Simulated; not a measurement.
# How well the gap of LiCl (Fm-3m) can be computed, part 3 of 3

Wanted: the gap of LiCl (Fm-3m) by functionals, hybrids and G0W0, carried to the basis limit, with what remains uncertain.

Density functionals, hybrids, G0W0, plane waves, PAW. Known limits of the many-body steps: not at the basis limit; coarse k mesh.

So far. Step 12 (G0W0@PBE, 4×4×4 mesh, 101 empty bands, screening to 120 …): Against the run with 6×6×6 mesh, 101 empty bands, screening to 120 eV, PAW set soft_1 files, the gap moves by +0.0004 eV. Step 13 (G0W0@HSE06, 6×6×6 mesh, 101 empty bands, screening to …): Against the run with 6×6×6 mesh, 101 empty bands, screening to 120 eV, PAW set soft_1 files on PBE, the gap moves by +0.62 eV, while the start moved by +1.39 eV.

In doubt: masses and optical values from hybrid runs of this build are listed as unsure (steps 13, 16), which bears on the screening that GW takes from such a start.

## Step 14: G0W0@PBE, 6×6×6 mesh, 101 empty bands, screening to 120 eV, plasmon pole, PAW set soft_1 files

A plasmon pole stands in for the full frequency dependence of the screening; this run shows what that costs in accuracy.

This step: G0W0 on PBE, plane waves, PAW; PAW set soft_1.

input.yaml reads:

```yaml
crystal:
  lattice:
    - [0.0, 2.5715, 2.5715]
    - [2.5715, 0.0, 2.5715]
    - [2.5715, 2.5715, 0.0]
  atoms:
    - { symbol: Li, position: [0.0, 0.0, 0.0] }
    - { symbol: Cl, position: [0.5, 0.5, 0.5] }
kpoints:
  mp_grid: { grid: [6, 6, 6] }
hamiltonian:
  xc: pbe
  pseudopotentials: { kind: paw, paw: { folder: soft_1 } }
scf:
  occupations: { method: fixed }
gw:
  n_empty_bands: 101
  ecut_chi: 120
  qp_bands: [v2, c2]
  qp_kpoints: band_edges
  screening: { model: godby_needs }
```

On the command line:

```sh
dft run input.yaml --threads 24 --pin off --max-ram 82944MiB --backend cuda --events-out ev --progress --plain --runs-dir out --devices 1 --max-vram 78GiB
```

Numbers of over 12 decimals in the logs are rounded to 6 here.

Output:

```text
GPUs: using 1 of 1 available (devices: 1).
[...]
GPU FFT provider: cuFFT
GPU libraries: cuBLAS 13.8.1, cuFFT 12.4.0, cuSOLVER 12.3.2
[...]
Crystal: 2 atoms, lattice volume = 34.009 Å³
Basis set: ecut = 420 eV, 645 PW (Γ)
Bands: 9, of which v1, the nominal top of the filled ones, is band 5 counted from 1 (4 counted from 0)
Symmetry: 48 space group operations
[...]
k-points: 16 of 216
[...]
1     7     12.4373    -4.7369    -3.9511    -9.8247  0.8402    13.5820    13.5740  root
[...]
14     4     -0.0878   -19.5250     2.8686   -14.7882  0.8026    -1.9838    -1.9560  root
    14     5      0.8447   -20.5250     2.7045   -16.0801  0.8051    -0.9188    -0.8957  root
    14     6     10.4843    -4.9332    -3.7831    -9.7713  0.8447    11.5461    11.5393  root
    14     7     10.8893    -5.2215    -3.7963   -10.1802  0.8432    12.0599    12.0517  root
[key lines of the parts left out:]
SCF converged after 6 iterations
Free energy (F): -1287.835037 eV
Fermi energy:    1.618253 eV
```

Wall time 2.8 s (1 × NVIDIA GB200 (shared by 2 runs) with 24 threads of Arm Neoverse V2, shared host); peak memory 1.2 GiB.

Numbers from this step:

* bands summed: 106
* plasmon-pole fit frequency: 20.14 eV
* RPA ε∞ on this mesh (eigenvalues): 2.751, 2.751, 2.751
* plane waves in the screening matrix: 113
* G0W0 gap on the mesh: 8.684 eV
* k of the valence top: 0, 0, 0
* k of the conduction bottom: 0, 0, 0
* starting gap on the mesh: 6.287 eV
* least direct G0W0 gap on the computed points: 8.684 eV

Against the run with 6×6×6 mesh, 101 empty bands, screening to 120 eV, PAW set soft_1 files, the gap moves by −0.03 eV.

## Step 15: G0W0@PBE, 6×6×6 mesh, 101 empty bands, screening to 120 eV, hard PAW files

Other atomic data (hard PAW) test the pseudisation: the cutoff goes from 420 to 780 eV, with the same valence electrons.

This step: G0W0 on PBE, plane waves, PAW.

input.yaml, the sections that differ from step 14:

```yaml
hamiltonian:
  xc: pbe
  pseudopotentials: { kind: paw, source: dft }
gw:
  n_empty_bands: 101
  ecut_chi: 120
  qp_bands: [v2, c2]
  qp_kpoints: band_edges
  screening: { model: contour_deformation }
# crystal, kpoints, scf: as in step 14
```

Output:

```text
GPUs: using 1 of 1 available (devices: 1).
[...]
GPU FFT provider: cuFFT
GPU libraries: cuBLAS 13.8.1, cuFFT 12.4.0, cuSOLVER 12.3.2
[...]
Crystal: 2 atoms, lattice volume = 34.009 Å³
Basis set: ecut = 780 eV, 1687 PW (Γ)
Bands: 9, of which v1, the nominal top of the filled ones, is band 5 counted from 1 (4 counted from 0)
Symmetry: 48 space group operations
[...]
k-points: 16 of 216
[...]
1     7     12.4292    -4.7345    -4.0107    -9.8257  0.8328    13.5208    13.5097  root
[...]
14     4     -0.0967   -19.5266     2.8576   -14.7903  0.7936    -2.0164    -1.9754  root
    14     5      0.8359   -20.5252     2.6749   -16.0804  0.7981    -0.9659    -0.9338  root
    14     6     10.4748    -4.9218    -3.8288    -9.7639  0.8396    11.4966    11.4881  root
    14     7     10.8775    -5.2169    -3.8438   -10.1790  0.8379    12.0063    11.9957  root
[key lines of the parts left out:]
SCF converged after 6 iterations
Free energy (F): -1287.689749 eV
Fermi energy:    1.609710 eV
```

Run time: 3.7 s. Hardware: 1 × NVIDIA GB200 (shared by 2 runs) with 24 threads; peak memory 1.2 GiB.

This step gave:

```yaml
bands_summed: 106
rpa_eps_infinity_on_this_mesh_eigenvalues: 2.752, 2.752, 2.752
plane_waves_in_the_screening_matrix: 113
g0w0_gap_on_the_mesh: 8.710 eV
k_of_the_valence_top: 0, 0, 0
k_of_the_conduction_bottom: 0, 0, 0
starting_gap_on_the_mesh: 6.282 eV
least_direct_g0w0_gap_on_the_computed_points: 8.710 eV
```

Against the run with 6×6×6 mesh, 101 empty bands, screening to 120 eV, PAW set soft_1 files, the gap moves by −0.002 eV.

## Step 16: G0W0@PBE0, 6×6×6 mesh, 101 empty bands, screening to 120 eV, PAW set soft_1 files

This step: G0W0 on PBE0, plane waves, PAW; PAW set soft_1.

Edit input.yaml of step 15 so:

```diff
@@ -11,4 +11,4 @@
 hamiltonian:
-  xc: pbe
-  pseudopotentials: { kind: paw, source: dft }
+  xc: pbe0
+  pseudopotentials: { kind: paw, paw: { folder: soft_1 } }
 scf:
```

Output:

```text
GPUs: using 1 of 1 available (devices: 1).
[...]
Crystal: 2 atoms, lattice volume = 34.009 Å³
Basis set: ecut = 420 eV, 645 PW (Γ)
Bands: 9, of which v1, the nominal top of the filled ones, is band 5 counted from 1 (4 counted from 0)
Symmetry: 48 space group operations
[...]
k-points: 16 of 216
[...]
1     5      0.1855   -21.2284     2.0759   -18.3632  0.8354    -0.6074    -0.6037  root
     1     6      9.3798    -6.0327    -3.3809    -9.8191  0.8696     9.7861     9.7852  root
     1     7     13.3612    -4.5633    -3.5795    -8.6965  0.8634    13.9167    13.9149  root
[...]
12     4     -0.9233   -20.3100     2.2368   -17.1836  0.8321    -1.8182    -1.8130  root
    12     5     -0.9233   -20.3100     2.2368   -17.1836  0.8321    -1.8182    -1.8130  root
    12     6     10.2568    -4.9686    -3.2973    -8.7877  0.8727    10.7799    10.7786  root
    12     7     10.6045    -3.8364    -3.1869    -7.4597  0.8766    11.0418    11.0409  root
```

It took 6.6 s on 1 × NVIDIA GB200 (shared by 2 runs) with 24 threads; peak memory 1.3 GiB; 26 s of CPU time.

Numbers from this step:

* bands summed: 106
* RPA ε∞ on this mesh (eigenvalues): 2.392, 2.392, 2.392
* plane waves in the screening matrix: 113
* G0W0 gap on the mesh: 9.542 eV
* k of the valence top: 0, 0, 0
* k of the conduction bottom: 0, 0, 0
* starting gap on the mesh: 8.395 eV
* least direct G0W0 gap on the computed points: 9.542 eV

Against the run with 6×6×6 mesh, 101 empty bands, screening to 120 eV, PAW set soft_1 files on HSE06, the gap moves by +0.21 eV, while the start moved by +0.72 eV.

## Step 17: The ladder

Times are wall times on 1 × NVIDIA GB200 (shared by 2 runs) with 24 threads of Arm Neoverse V2, shared host, good to a factor of about two. G0W0 rows are gaps on the mesh, lowered by the amount that the mesh misses the start's edges, a rough step that assumes the same correction there.

```
                                   level  gap (eV)  least direct gap (eV)    time
                                     PBE      6.28                   6.29  0.97 s
                                     LDA      5.94                   5.94  0.98 s
                                  r2SCAN      7.18                   7.18   1.1 s
                                   HSE06      7.67                   7.68   2.6 s
                                    PBE0      8.39                   8.39   2.8 s
                                DDH-PBE0      9.15                   9.16   3.3 s
               G0W0@PBE (35 empty bands)      8.49                      -   2.6 s
              G0W0@PBE (101 empty bands)      8.71                      -   2.6 s
              G0W0@PBE (218 empty bands)      8.83                      -   2.8 s
       G0W0@PBE (101 empty bands, 4×4×4)      8.71                      -   1.5 s
            G0W0@HSE06 (101 empty bands)      9.33                      -   6.4 s
G0W0@PBE (101 empty bands, plasmon pole)      8.68                      -   2.8 s
    G0W0@PBE (101 empty bands, hard PAW)      8.71                      -   3.7 s
             G0W0@PBE0 (101 empty bands)      9.54                      -   6.6 s
```

## Step 18: Adding up the best estimate

```csv
term,eV,running total (eV)
"G0W0 on the mesh, top rung",8.836,8.836
"to the limit, by a line in one over the bands through the two top rungs",+0.112,8.949
```

Changes that are not added in, each against a run with equal bands and cutoff:

```
                                                 change      eV
the coarser 4×4×4 mesh (change of the correction alone)  +0.003
                                            start HSE06   +0.62
                plasmon pole in place of full frequency   −0.03
                                         hard PAW files  −0.002
                                             start PBE0   +0.83
```

## Step 19: Outcome

| Item | Value |
| --- | --- |
| PBE gap | 6.28 eV, indirect (only 3 meV under the direct gap) |
| HSE06 | 7.67 eV |
| PBE0 | 8.39 eV |
| DDH-PBE0 | 9.15 eV |
| G0W0, top rung on the mesh | 8.84 eV |
| best estimate, G0W0@PBE | 8.95 eV |
| GW settings of the top rung | 6×6×6 mesh, 218 empty bands, screening to 200 eV, PAW set soft_1 files |
| known limits | one-shot GW, static lattice |

**Reading.** The best estimate for G0W0@PBE is 8.95 eV, direct on the mesh, against 6.28 eV at the start. The pair of rungs below gives a limit −0.10 eV away. Of the changes left open the largest, +0.83 eV, comes from starting at PBE0. Among the functionals DDH-PBE0 comes nearest: +0.21 eV from the estimate. The RPA ε∞ on the GW mesh averages 2.7 against 2.9 from perturbation theory, which takes a denser mesh of its own and holds the xc response as well. All runs took 42 s, 69 % of it in G0W0.

[Paths, hosts, dates, memory and timing lines, banners, echoed tables and standing remarks are left out of the program output.]

[Logs are printed without paths, hosts, clocks, repeated set-up lines and the standing remarks that a program may print on its own settings, such as how far it seeks lower states.]

[Runs of the session that timed out or met a known fault of the program may be left out.]

[Cells called generated may have been cut or substituted from an entry of the Crystallography Open Database or the Materials Project.]

[Hosts, paths, dates, database ids (printed as entryN), source tags and the programs' standing remarks are cut or masked in the printed files.]
